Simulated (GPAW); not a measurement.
Planning a run of GPAW 26.7.0 on SnO (Romarchite). The input:

```python
import json
import numpy as np
from gpaw.mpi import world
from gpaw.response.g0w0 import G0W0

gw = G0W0('full.gpw',
    filename='gw',
    kpts=[0, 15],
    bands=(18, 22),
    ecut=75,
    nbands=103,
    integrate_gamma='WS',
    ppa=True)
gw.calculate()
res = {mode: {k: v for k, v in r.items() if k != 'sigma_eskwn'}
       for mode, r in gw.all_results.items()}

if world.rank == 0:
    with open('result.json', 'w') as f:
        json.dump(res, f, default=lambda x: x.tolist())
```

```sh
mpirun -n 8 gpaw python run.py
```

The stored states that it reads are on a 4×4×4 mesh. Symmetry: P4/nmm, No. 129, tetragonal system. The conventional cell has a = 3.799 Å, b = 3.799 Å, c = 4.841 Å, α = 90.00°, β = 90.00°, γ = 90.00°. Nearest to Sn lie 4 O at 2.22 Å. Nearest to O lie 4 Sn at 2.22 Å. Farther neighbours and most contacts between anions are not listed.

**Question.** How long will it take on 8 MPI ranks of Intel Xeon Platinum 8259CL at 2.50GHz (Skylake/Cascade Lake), shared host, and how much memory?

It took 69 s; on shared hardware allow 35 s to 2.3 min. Peak host memory was 3.0 GiB.

The screening grows as filled bands × empty bands × pairs of k points, times the square of the screening basis for the matrix.

[Paths, hosts, dates, memory and timing lines, banners, echoed tables and standing remarks are left out of the program output.]

[Logs are printed without paths, hosts, clocks, repeated set-up lines and the standing remarks that a program may print on its own settings, such as how far it seeks lower states.]

[Runs of the session that timed out or met a known fault of the program may be left out.]

[Hosts, paths, dates, database ids (printed as entryN), source tags and the programs' standing remarks are cut or masked in the printed files.]
